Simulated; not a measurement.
# SiC (F-43m): Cu_i (void), q = 0

Aim: the structure, spin and electronic states of Cu_i (void) in SiC (F-43m) with charge 0. The model is a cell of 54 host atoms with 1 Cu put in.

Program: an electronic-structure code. Level of theory: plane-wave PAW DFT, r2SCAN; relaxation and single points of a defect supercell. Results are calculated unless marked as measured.

## (1) The starting structure

The cell holds 55 atoms: 27 Si, 27 C and 1 Cu. Its edges and angles: a = 9.242 Å, b = 9.242 Å, c = 9.242 Å, α = 60.0°, β = 60.0°, γ = 60.0°. It derives from SiC (space group F-43m). Nearest the centre at fractional (0.250, 0.250, 0.917): Cu55 at 0.00 Å, Si25 at 1.89 Å, Si7 at 1.89 Å, Si19 at 1.89 Å, Si29 at 1.89 Å, C20 at 2.18 Å, C8 at 2.18 Å, C2 at 2.18 Å.

The host's dielectric constants go in as inputs: 7.06 for the electrons alone, 10.43 with the ions, computed on the host (DFPT, PBEsol, on the r2SCAN cell), and a cell off the functional's own equilibrium shifts the ionic part.

The cell's shortest repeat is 9.2 Å.

Spin is on, and the cell's moment is fixed at 1 μB.

## (2) Relaxing the atoms, r2SCAN

Each atom starts 0.05 Å or so off its site in a random direction: a symmetric start keeps its symmetry, and would miss off-centre moves and Jahn–Teller distortions. Forces are taken on a 2×2×2 shifted mesh. The electron count is odd, so at least one spin is unpaired; this run locks the moment at 1 μB.

q0_M1.relax/input.yaml reads:

```yaml
crystal:
  lattice:
    - [0.0, 6.53488873, 6.53488873]
    - [6.53488873, 0.0, 6.53488873]
    - [6.53488873, 6.53488873, 0.0]
  atoms:
    - { symbol: Si, position: [0.0, 0.0, 0.0] }
    - { symbol: C, position: [0.08333333, 0.08333333, 0.08333333] }
    - { symbol: Si, position: [0.0, 0.0, 0.33333333] }
    - { symbol: C, position: [0.08333333, 0.08333333, 0.41666667] }
    - { symbol: Si, position: [0.0, 0.0, 0.66666667] }
    - { symbol: C, position: [0.08333333, 0.08333333, 0.75] }
    - { symbol: Si, position: [0.0, 0.33333333, 0.0] }
    - { symbol: C, position: [0.08333333, 0.41666667, 0.08333333] }
    - { symbol: Si, position: [0.0, 0.33333333, 0.33333333] }
    - { symbol: C, position: [0.08333333, 0.41666667, 0.41666667] }
    - { symbol: Si, position: [0.0, 0.33333333, 0.66666667] }
    - { symbol: C, position: [0.08333333, 0.41666667, 0.75] }
    - { symbol: Si, position: [0.0, 0.66666667, 0.0] }
    - { symbol: C, position: [0.08333333, 0.75, 0.08333333] }
    - { symbol: Si, position: [0.0, 0.66666667, 0.33333333] }
    - { symbol: C, position: [0.08333333, 0.75, 0.41666667] }
    - { symbol: Si, position: [0.0, 0.66666667, 0.66666667] }
    - { symbol: C, position: [0.08333333, 0.75, 0.75] }
    - { symbol: Si, position: [0.33333333, 0.0, 0.0] }
    - { symbol: C, position: [0.41666667, 0.08333333, 0.08333333] }
    - { symbol: Si, position: [0.33333333, 0.0, 0.33333333] }
    - { symbol: C, position: [0.41666667, 0.08333333, 0.41666667] }
    - { symbol: Si, position: [0.33333333, 0.0, 0.66666667] }
    - { symbol: C, position: [0.41666667, 0.08333333, 0.75] }
    - { symbol: Si, position: [0.33333333, 0.33333333, 0.0] }
    - { symbol: C, position: [0.41666667, 0.41666667, 0.08333333] }
    - { symbol: Si, position: [0.33333333, 0.33333333, 0.33333333] }
    - { symbol: C, position: [0.41666667, 0.41666667, 0.41666667] }
    - { symbol: Si, position: [0.33333333, 0.33333333, 0.66666667] }
    - { symbol: C, position: [0.41666667, 0.41666667, 0.75] }
    - { symbol: Si, position: [0.33333333, 0.66666667, 0.0] }
    - { symbol: C, position: [0.41666667, 0.75, 0.08333333] }
    - { symbol: Si, position: [0.33333333, 0.66666667, 0.33333333] }
    - { symbol: C, position: [0.41666667, 0.75, 0.41666667] }
    - { symbol: Si, position: [0.33333333, 0.66666667, 0.66666667] }
    - { symbol: C, position: [0.41666667, 0.75, 0.75] }
    - { symbol: Si, position: [0.66666667, 0.0, 0.0] }
    - { symbol: C, position: [0.75, 0.08333333, 0.08333333] }
    - { symbol: Si, position: [0.66666667, 0.0, 0.33333333] }
    - { symbol: C, position: [0.75, 0.08333333, 0.41666667] }
    - { symbol: Si, position: [0.66666667, 0.0, 0.66666667] }
    - { symbol: C, position: [0.75, 0.08333333, 0.75] }
    - { symbol: Si, position: [0.66666667, 0.33333333, 0.0] }
    - { symbol: C, position: [0.75, 0.41666667, 0.08333333] }
    - { symbol: Si, position: [0.66666667, 0.33333333, 0.33333333] }
    - { symbol: C, position: [0.75, 0.41666667, 0.41666667] }
    - { symbol: Si, position: [0.66666667, 0.33333333, 0.66666667] }
    - { symbol: C, position: [0.75, 0.41666667, 0.75] }
    - { symbol: Si, position: [0.66666667, 0.66666667, 0.0] }
    - { symbol: C, position: [0.75, 0.75, 0.08333333] }
    - { symbol: Si, position: [0.66666667, 0.66666667, 0.33333333] }
    - { symbol: C, position: [0.75, 0.75, 0.41666667] }
    - { symbol: Si, position: [0.66666667, 0.66666667, 0.66666667] }
    - { symbol: C, position: [0.75, 0.75, 0.75] }
    - { symbol: Cu, position: [0.25, 0.25, 0.916667] }
  host:
    repeats: [3, 3, 3]
    atoms:
      - { symbol: Si, position: [0.0, 0.0, 0.0] }
      - { symbol: C, position: [0.25, 0.25, 0.25] }
basis:
  ecutwfc: 500
  xc_grid: 2
hamiltonian:
  xc: r2scan
  pseudopotentials: { kind: paw, paw: { folder: soft_1 } }
kpoints:
  mp_grid: { grid: [2, 2, 2], shift: [0.5, 0.5, 0.5] }
magnetization:
  spin_polarized: true
  initial_magnetization: 1
  spin_locking: { lock_magnetization: hard }
scf:
  occupations: { method: fixed }
  max_iter: 60
output:
  forces: true
  charged_corrections:
    epsilon: 7.06
    static_epsilon: 10.43
    defect_position: [0.25, 0.25, 0.916667]
relax:
  f_tol: 0.02
  max_steps: 80
  random_displacement: { amplitude: 0.05, seed: 3712 }
checkpoint:
  write: "../q0_M1.relax.run"
  compress: false
  write_wavefunctions: true
  write_every: 100000
```

Command:

```sh
$ dft run input.yaml --threads 4 --pin off --max-ram 7536MiB --backend cpu --events-out ev --progress --plain --runs-dir out
```

Numbers of over 12 decimals in the logs are rounded to 6 here.

The log of the run:

```text
[... repeated set-up lines and file paths are left out, and long positions are rounded to six places ...]
Warning: This run holds its total moment fixed (magnetization.spin_locking.lock_magnetization: hard) and mixes its density by anderson or broyden (scf.mixing.algorithm, typed or taken by auto). [...]
Engine: dft, aarch64-unknown-linux-gnu
Pseudopotentials: kind: paw
Pseudopotential: Si, paw, valence charge 4, recommended cutoff 500 eV (meta_gga), soft_1/Si.paw
Pseudopotential: C, paw, valence charge 4, recommended cutoff 500 eV (meta_gga), soft_1/C.paw
Pseudopotential: Cu, paw, valence charge 19, recommended cutoff 500 eV (meta_gga), soft_1/Cu.paw
Functional definition: r2SCAN
  parameter k0 = 0.174
  parameter k1 = 0.065
  parameter a1 = 4.9479
  exchange = r2scan_x(k0 = k0, k1 = k1, a1 = a1)
  correlation = r2scan_c
Crystal: 55 atoms, lattice volume = 558.142 Å³
Basis set: ecut = 500 eV, 14163 PW (Γ), exchange–correlation on 144×144×144 points (8 copies of the dense FFT grid, shifted against one another)
Bands: 173, of which v1, the nominal top of the filled ones, is band 118 counted from 1 (117 counted from 0)
Symmetry: 1 space group operations
k-points: 4 of 8 (time reversal used)
Non-local potential: Si, projectors of the file, l = 0: 2, l = 1: 2, l = 2: 1
Non-local potential: C, projectors of the file, l = 0: 2, l = 1: 2, l = 2: 1
Non-local potential: Cu, projectors of the file, l = 0: 3, l = 1: 2, l = 2: 3, l = 3: 1
PAW form: soft (Blöchl's): semilocal exchange-correlation on the pseudo side does not see the compensation charge
PAW frozen core: Si, regenerated for the run's functional (the file was generated under x = pbe(κ = 0.804, μ = 0.219515), c = pbe(β = 0.066725))
PAW frozen core: C, regenerated for the run's functional (the file was generated under x = pbe(κ = 0.804, μ = 0.219515), c = pbe(β = 0.066725))
PAW frozen core: Cu, regenerated for the run's functional (the file was generated under x = pbe(κ = 0.804, μ = 0.219515), c = pbe(β = 0.066725))
PAW one-centre angular grid: Si, 302 points (default); XC on 160 Gauss nodes
PAW one-centre angular grid: C, 302 points (default); XC on 219 of its mesh's 2255 points in the sphere
PAW one-centre angular grid: Cu, 590 points (default); XC on 160 Gauss nodes
Initial density: superposition of atomic densities (chi_scale 0.1, normalization cell)
Starting moments: Σ|m| = 1 μB on 55 of 55 sites
Initial wavefunctions: pseudopotential atomic-orbital guess
Functional: x = r2scan, c = r2scan; τ floored in thin density (d = 2e-4 eV/Å³)
SCF iter   1: F=—  HF=-30721.936599 eV  |F-HF|=—  |Δ(HF+E_count)|=         —  Δρ=7.58e-2 (↑7.47e-2 ↓7.58e-2)  dr2=1.52e2  dr2_τ=3.83e0  dr2_m=4.46e-3  M=1.000 μB ∫|m|=1.000 μB  β_m=1.20  ethr=3.10e-3  ⟨swp⟩=5.0  Hψ=4796  notcnv=0  defer=416
preconditioner: auto → Resta (q_TF=auto, 2.362 Å⁻¹)  ε∞=4.0  [insulator: Δε(μ)=0.231 eV  Ē_g=13.601 eV  n_scr=136 (ndim 8)  ℏωp=23.7 eV  f_vac=0.000  ε∞_Penn≈4.0]
spin=Collinear: Resta preconditioning applied to the charge; magnetization (m = ρ↑ − ρ↓) channel mixes plain (no charge-response kernel on spin).
SCF iter   2: F=—  HF=-30692.958076 eV  |F-HF|=—  |Δ(HF+E_count)|=    2.90e1  Δρ=4.27e-2 (↑4.25e-2 ↓4.27e-2)  dr2=4.79e1  dr2_τ=1.94e-1  dr2_m=4.09e-4  M=1.000 μB ∫|m|=1.020 μB  β_m=1.20  ethr=3.10e-3  ⟨swp⟩=3.0  Hψ=2679  notcnv=0  defer=419  κ⁻¹=1.0e0(r=1)
SCF iter   3: F=—  HF=-30683.708300 eV  |F-HF|=—  |Δ(HF+E_count)|=    9.25e0  Δρ=1.88e-2 (↑1.88e-2 ↓1.88e-2)  dr2=6.70e0  dr2_τ=2.80e-2  dr2_m=1.30e-4  M=1.000 μB ∫|m|=1.045 μB  β_m=1.20  ethr=3.10e-3  ⟨swp⟩=3.0  Hψ=2461  notcnv=0  defer=418  κ⁻¹=1.8e-1(r=2)
SCF iter   4: F=—  HF=-30683.774609 eV  |F-HF|=—  |Δ(HF+E_count)|=   6.63e-2  Δρ=1.15e-2 (↑1.15e-2 ↓1.14e-2)  dr2=1.65e0  dr2_τ=9.93e-3  dr2_m=1.31e-4  M=1.000 μB ∫|m|=1.046 μB  β_m=1.20  ethr=2.85e-3  ⟨swp⟩=2.0  Hψ=1698  notcnv=0  defer=426  κ⁻¹=8.7e-3(r=3)
SCF iter   5: F=—  HF=-30684.033905 eV  |F-HF|=—  |Δ(HF+E_count)|=   2.59e-1  Δρ=5.47e-3 (↑5.37e-3 ↓5.47e-3)  dr2=3.83e-1  dr2_τ=1.94e-3  dr2_m=1.46e-4  M=1.000 μB ∫|m|=1.040 μB  β_m=1.20  ethr=7.02e-4  ⟨swp⟩=2.0  Hψ=1409  notcnv=0  defer=428  κ⁻¹=3.1e-3(r=4)
SCF iter   6: F=—  HF=-30684.105027 eV  |F-HF|=—  |Δ(HF+E_count)|=   7.11e-2  Δρ=1.18e-3 (↑1.18e-3 ↓1.11e-3)  dr2=1.82e-2  dr2_τ=8.78e-5  dr2_m=1.89e-5  M=1.000 μB ∫|m|=1.037 μB  β_m=1.20  ethr=1.63e-4  ⟨swp⟩=2.0  Hψ=1685  notcnv=0  defer=427  κ⁻¹=3.8e-5(r=5)
SCF iter   7: F=—  HF=-30684.102282 eV  |F-HF|=—  |Δ(HF+E_count)|=   2.74e-3  Δρ=5.19e-4 (↑4.92e-4 ↓5.19e-4)  dr2=3.60e-3  dr2_τ=5.54e-5  dr2_m=1.30e-5  M=1.000 μB ∫|m|=1.038 μB  β_m=1.20  ethr=7.73e-6  ⟨swp⟩=2.0  Hψ=1698  notcnv=0  defer=428  κ⁻¹=2.3e-5(r=6)
SCF iter   8: F=—  HF=-30684.102700 eV  |F-HF|=—  |Δ(HF+E_count)|=   4.18e-4  Δρ=3.49e-4 (↑3.22e-4 ↓3.49e-4)  dr2=1.10e-3  dr2_τ=2.82e-6  dr2_m=1.37e-6  M=1.000 μB ∫|m|=1.038 μB  β_m=1.20  ethr=1.53e-6  ⟨swp⟩=2.0  Hψ=1961  notcnv=0  defer=428  κ⁻¹=2.6e-6(r=7)
SCF iter   9: F=—  HF=-30684.103193 eV  |F-HF|=—  |Δ(HF+E_count)|=   4.93e-4  Δρ=2.40e-4 (↑2.40e-4 ↓2.02e-4)  dr2=5.19e-4  dr2_τ=2.14e-6  dr2_m=2.26e-6  M=1.000 μB ∫|m|=1.038 μB  β_m=1.20  ethr=4.67e-7  ⟨swp⟩=2.0  Hψ=1310  notcnv=0  defer=428  κ⁻¹=1.1e-6(r=8)
SCF iter  10: F=—  HF=-30684.103265 eV  |F-HF|=—  |Δ(HF+E_count)|=   7.21e-5  Δρ=9.78e-5 (↑9.71e-5 ↓9.78e-5)  dr2=1.24e-4  dr2_τ=2.33e-7  dr2_m=1.23e-8  M=1.000 μB ∫|m|=1.038 μB  β_m=1.20  ethr=2.21e-7  ⟨swp⟩=2.4  Hψ=1526  notcnv=0  defer=428  κ⁻¹=1.8e-7(r=8)
SCF iter  11: F=—  HF=-30684.103215 eV  |F-HF|=—  |Δ(HF+E_count)|=   5.03e-5  Δρ=2.59e-5 (↑2.59e-5 ↓2.22e-5)  dr2=1.01e-5  dr2_τ=1.17e-7  dr2_m=2.96e-8  M=1.000 μB ∫|m|=1.038 μB  β_m=1.20  ethr=5.27e-8  ⟨swp⟩=2.0  Hψ=1449  notcnv=0  defer=428  κ⁻¹=6.5e-7(r=8)
SCF iter  12: F=-30684.103216 eV  HF=-30684.103212 eV  |F-HF|=4.15e-6  |Δ(HF+E_count)|=   3.05e-6  Δρ=1.36e-5 (↑1.36e-5 ↓1.33e-5)  dr2=1.48e-6  dr2_τ=5.65e-9  dr2_m=1.17e-9  M=1.000 μB ∫|m|=1.038 μB  ethr=4.26e-9  ⟨swp⟩=4.0  Hψ=3982  notcnv=0
SCF 1 converged in 12 iterations: F = -30684.103216 eV  dr2 = 1.48e-6
  greatest PAW one-centre occupation: 1.002 electrons in one spin orbital (limit 2), on the Cu atom at site 54 (counted from 0), in its partial waves of l = 0
relax step   1: F+E_penalty+E_count = -30684.10321612 eV  Δ(F+E_penalty+E_count) = +0.000e0 eV  max|allowed force component| = 8.079e0 eV/Å  Δτ_max = 0.0000 Å  (12 SCF iters, dr2 threshold 1.00e-5 eV, accepted)
[... the SCF cycles and remarks between the steps are left out from here to the last step ...]
relax step   2: F+E_penalty+E_count = -30688.75257613 eV  Δ(F+E_penalty+E_count) = -4.649e0 eV  max|allowed force component| = 2.999e0 eV/Å  Δτ_max = 0.1619 Å  (9 SCF iters, dr2 threshold 1.00e-4 eV, accepted)
relax step   3: F+E_penalty+E_count = -30689.71987957 eV  Δ(F+E_penalty+E_count) = -9.673e-1 eV  max|allowed force component| = 6.354e-2 eV/Å  Δτ_max = 0.0750 Å  (7 SCF iters, dr2 threshold 1.00e-4 eV, accepted)
relax step   4: F+E_penalty+E_count = -30689.70479244 eV  Δ(F+E_penalty+E_count) = +1.509e-2 eV  max|allowed force component| = 2.395e-1 eV/Å  Δτ_max = 0.0278 Å  (10 SCF iters, rejected (line search))
relax step   5: F+E_penalty+E_count = -30689.72196079 eV  Δ(F+E_penalty+E_count) = -2.081e-3 eV  max|allowed force component| = 3.091e-2 eV/Å  Δτ_max = 0.0054 Å  (9 SCF iters, accepted)
SCF iter   1: F=—  HF=-30689.722307 eV  |F-HF|=—  |Δ(HF+E_count)|=         —  Δρ=5.53e-5 (↑5.53e-5 ↓5.03e-5)  dr2=6.13e-5  dr2_τ=1.59e-5  dr2_m=1.68e-6  M=1.000 μB ∫|m|=1.031 μB  β_m=1.20  ethr=1.38e-7  ⟨swp⟩=6.0  Hψ=3674  notcnv=0  defer=428
SCF iter   2: F=—  HF=-30689.722111 eV  |F-HF|=—  |Δ(HF+E_count)|=   1.96e-4  Δρ=3.91e-5 (↑3.91e-5 ↓3.63e-5)  dr2=3.38e-5  dr2_τ=4.28e-8  dr2_m=2.17e-7  M=1.000 μB ∫|m|=1.031 μB  β_m=1.20  ethr=2.61e-8  ⟨swp⟩=2.1  Hψ=2215  notcnv=0  defer=396  κ⁻¹=1.0e0(r=1)
SCF iter   3: F=—  HF=-30689.722106 eV  |F-HF|=—  |Δ(HF+E_count)|=   4.39e-6  Δρ=2.00e-5 (↑1.91e-5 ↓2.00e-5)  dr2=9.31e-6  dr2_τ=1.68e-8  dr2_m=7.23e-9  M=1.000 μB ∫|m|=1.031 μB  β_m=1.20  ethr=1.44e-8  ⟨swp⟩=2.2  Hψ=1784  notcnv=0  defer=396  κ⁻¹=2.7e-1(r=2)
SCF iter   4: F=—  HF=-30689.722105 eV  |F-HF|=—  |Δ(HF+E_count)|=   8.30e-7  Δρ=8.85e-6 (↑6.06e-6 ↓8.85e-6)  dr2=1.44e-6  dr2_τ=4.32e-9  dr2_m=2.75e-8  M=1.000 μB ∫|m|=1.031 μB  β_m=1.20  ethr=3.96e-9  ⟨swp⟩=2.2  Hψ=1730  notcnv=0  defer=396  κ⁻¹=1.6e-2(r=3)
SCF iter   5: F=—  HF=-30689.722106 eV  |F-HF|=—  |Δ(HF+E_count)|=   3.61e-7  Δρ=2.94e-6 (↑2.94e-6 ↓2.51e-6)  dr2=1.27e-7  dr2_τ=4.62e-10  dr2_m=4.59e-9  M=1.000 μB ∫|m|=1.031 μB  β_m=1.20  ethr=6.11e-10  ⟨swp⟩=2.0  Hψ=1898  notcnv=0  defer=396  κ⁻¹=1.1e-3(r=4)
SCF iter   6: F=—  HF=-30689.722106 eV  |F-HF|=—  |Δ(HF+E_count)|=   6.43e-8  Δρ=1.59e-6 (↑1.59e-6 ↓1.41e-6)  dr2=3.74e-8  dr2_τ=1.66e-10  dr2_m=1.20e-9  M=1.000 μB ∫|m|=1.031 μB  β_m=1.20  ethr=4.26e-11  ⟨swp⟩=4.0  Hψ=3758  notcnv=0  κ⁻¹=5.7e-4(r=5)
SCF iter   7: F=-30689.722106 eV  HF=-30689.722106 eV  |F-HF|=4.22e-10  |Δ(HF+E_count)|=   2.00e-8  Δρ=6.05e-7 (↑5.94e-7 ↓6.05e-7)  dr2=7.32e-9  dr2_τ=3.18e-11  dr2_m=8.28e-11  M=1.000 μB ∫|m|=1.031 μB  ethr=1.59e-11  ⟨swp⟩=3.5  Hψ=3263  notcnv=0
SCF 6 converged in 7 iterations: F = -30689.722106 eV  dr2 = 7.32e-9
relax step   6: F+E_penalty+E_count = -30689.72210578 eV  Δ(F+E_penalty+E_count) = -1.450e-4 eV  max|allowed force component| = 1.203e-2 eV/Å  Δτ_max = 0.0014 Å  (7 SCF iters, accepted)
NSCF: frozen V_eff on 4 k-points
the band table was solved once a step of the walk had ended and its energy, with any forces and stress, was formed, with the checks that follow a solve (8039 applications of the Hamiltonian). They found nothing against the state; [...]
iter 1 solved again at ethr=3.13e-12 eV; its pass at ethr=3.10e-3 eV (dr2=7.35e-9 eV) is discarded
SCF iter   1: F=—  HF=-30689.722106 eV  |F-HF|=—  |Δ(HF+E_count)|=         —  Δρ=6.06e-7 (↑5.94e-7 ↓6.06e-7)  dr2=7.34e-9  dr2_τ=3.18e-11  dr2_m=8.34e-11  M=1.000 μB ∫|m|=1.031 μB  β_m=1.20  ethr=3.13e-12  ⟨swp⟩=2.0  Hψ=4684  notcnv=0
SCF iter   2: F=-30689.722106 eV  HF=-30689.722106 eV  |F-HF|=6.37e-10  |Δ(HF+E_count)|=  8.84e-10  Δρ=4.38e-7 (↑4.35e-7 ↓4.38e-7)  dr2=3.85e-9  dr2_τ=1.23e-11  dr2_m=4.71e-12  M=1.000 μB ∫|m|=1.031 μB  ethr=3.13e-12  ⟨swp⟩=2.0  Hψ=2356  notcnv=0
SCF 7 converged in 2 iterations: F = -30689.722106 eV  dr2 = 3.85e-9
NSCF: frozen V_eff on 4 k-points
the band table was solved once a step of the walk had ended and its energy, with any forces and stress, was formed, with the checks that follow a solve (5050 applications of the Hamiltonian). They found nothing against the state; [...]
SCF converged after 2 iterations
Stability not checked: this state was not tested for a lower state beside it, because the mixer in use, unlike msr1, does not test its closes by its own steps (another_mixer; see scf.mixing.algorithm and scf.lower_state_search)
Magnetization: 1.0000 μB (118.0000 up, 117.0000 down)
Absolute magnetization: 1.0366 μB (∫|ρ↑−ρ↓|, with the PAW one-centre terms)
Spin contamination: 0.0009 ħ² per cell (⟨S²⟩ above its minimum at these occupations)
Per-site moments (μB) at R_I (Å): [(0.00417299, 0.775210), (0.00314711, 0.774459), (0.00431915, 0.774459), [... 52 left out ...]
Free energy (F): -30689.722106 eV
Harris-Foulkes:  -30689.722106 eV  (|F-HF|=6.37e-10)
Internal energy: -30689.722106 eV  (E = F + TS)
E sigma→0 (E₀):  -30689.722106 eV
Fermi energy:    12.154288 (↑ 12.386769, ↓ 10.048339) eV
--- Per-component energies (eV) ---
  E_band       = 244.533147
  E_kinetic    = 3893.293139
  E_local      = -10379.011632  (includes V_loc(G=0)·N_el)
  E_nonlocal   = 2100.730891
  E_hartree    = 4406.037001
  E_xc         = -2808.226221
  E_vxc        = -3282.739837  (∫ρ·V_xc dr)
  E_paw        = -18578.399980  (= ΣΔE_a)
  E_vpaw       = -1054.595396  (= ΣTr[D̂ρ^β])
  E_aug_tail   = 0.000843  (compensation charges beyond the density's cutoff)
  E_vtau       = 154.780648  (kinetic-family band-sum trace: ∫τ·v_τ [+ j·A + Jᵃ·Aᵃ] dr)
  E_ewald      = -9321.112452
  E_core_change = -3.033695  (= ΣΔE_core)
  E_smearing   = -0.000000  (= −TS)
  E_closure    = -0.000000  (closes the sum)
  Σ components = -30689.722106   (vs F -30689.722106, Δ=0.00e0)
--- Forces (eV/Å), atoms counted from 1 ---
  atom   1  Si     0.00413645     0.00022478     0.00631382
  atom   2  C      0.00224387    -0.00226794     0.00066622
  [... 4 atoms left out ...]
  atom   7  Si    -0.00699291    -0.00330731     0.00071814
  atom   8  C      0.00468360    -0.00088833    -0.00424377
  [... 10 atoms left out ...]
  atom  19  Si     0.00385855    -0.00172502     0.00018729
  atom  20  C     -0.00108363     0.00038054     0.00207829
  [... 3 atoms left out ...]
  atom  24  C      0.00297849     0.00180953    -0.00263419
  atom  25  Si    -0.00971871    -0.00140378     0.00972307
  [... 3 atoms left out ...]
  atom  29  Si     0.00501295     0.00375210     0.00513741
  atom  30  C      0.00082127     0.00051066     0.00203506
  [... 24 atoms left out ...]
  atom  55  Cu    -0.00909197    -0.00011218    -0.01202578
  max |Σ_I F_I| component: 1.54e-3 eV/Å
--- Band table (eV; the first three rows and the last of 8) ---
  k-point 0 ↑: bands = ["-106.8571", "-62.7451", "-62.7411", "-62.7381", [... 165 left out ...] "18.6222", "18.6249", "18.7002", "18.9654"]
  k-point 1 ↑: bands = ["-106.8571", "-62.7451", "-62.7411", "-62.7381", [... 165 left out ...] "18.3438", "18.4348", "18.5636", "18.6725"]
  [... further k-points left out ...]
--- Relaxed structure (6 steps of the walk, 5 accepted, 0 SCFs on fresh bases) ---
  F+E_penalty+E_count = -30689.72210578 eV   max|allowed force component| = 1.203e-2 eV/Å
  atoms:
    - { symbol: Si, position: [-0.000637, -0.000325, -0.000564] }
    - { symbol: C, position: [0.080793, 0.081030, 0.085678] }
    [... 4 atoms left out ...]
    - { symbol: Si, position: [-0.024404, 0.340976, 0.008854] }
    - { symbol: C, position: [0.080725, 0.419623, 0.085763] }
    [... 10 atoms left out ...]
    - { symbol: Si, position: [0.341821, -0.023656, 0.007208] }
    - { symbol: C, position: [0.418859, 0.081337, 0.085872] }
    [... 3 atoms left out ...]
    - { symbol: C, position: [0.418888, 0.081402, 0.747164] }
    - { symbol: Si, position: [0.340974, 0.341685, 0.008278] }
    [... 3 atoms left out ...]
    - { symbol: Si, position: [0.340462, 0.342416, 0.642128] }
    - { symbol: C, position: [0.418991, 0.419411, 0.747559] }
    [... 24 atoms left out ...]
    - { symbol: Cu, position: [0.249873, 0.250782, 0.916159] }
```

Elapsed: 7 min, on 4 threads of Arm Neoverse V1, shared host; peak memory 3.5 GiB; 27 min of CPU time.

Relaxation path:

```tsv
step	energy less that of the first step (eV)	largest force component (eV/Å)
1	0.0000	8.0788
2	-4.6494	2.9993
3	-5.6167	0.0635
4	-5.6016	0.2395
5	-5.6187	0.0309
6	-5.6189	0.0120
```

Relaxation step 4 was tried and not accepted.

The atoms that moved most (Å, from the sites as typed, ahead of the random displacement, the mean shift of all atoms taken out):

```tsv
atom	dx	dy	dz	length
Si29	-0.103	-0.111	0.105	0.184
Si25	0.107	0.106	0.104	0.183
Si7	0.106	-0.099	-0.110	0.182
Si19	-0.109	0.105	-0.100	0.181
C28	-0.047	-0.045	0.047	0.080
C26	0.046	0.046	0.047	0.080
C44	0.046	-0.047	-0.044	0.079
C32	-0.044	0.045	-0.046	0.078
```

The largest force component ends at 0.0120 eV/Å, within the tolerance of 0.02 eV/Å. The energy fell by 5.62 eV, counted from the randomly displaced start.

Neighbours of Cu55 at the end:

```tsv
atom	distance (Å)
Si29	2.068
Si25	2.068
Si7	2.070
Si19	2.071
C30	2.207
C12	2.209
C24	2.211
C8	2.212
C20	2.213
C2	2.214
```

[end of part 1 of 2]

[Logs are printed without paths, hosts, clocks, repeated set-up lines and the standing remarks that a program may print on its own settings, such as how far it seeks lower states.]

[Hosts, paths, dates, database ids (printed as entryN), source tags and the programs' standing remarks are cut or masked in the printed files.]

[A defect's name tells the site on which it was built; relaxed atoms can leave that site.]

[For some hosts the program warned that the k-mesh of the response run may be too coarse for force constants and the static dielectric constant; such warnings are not shown here.]
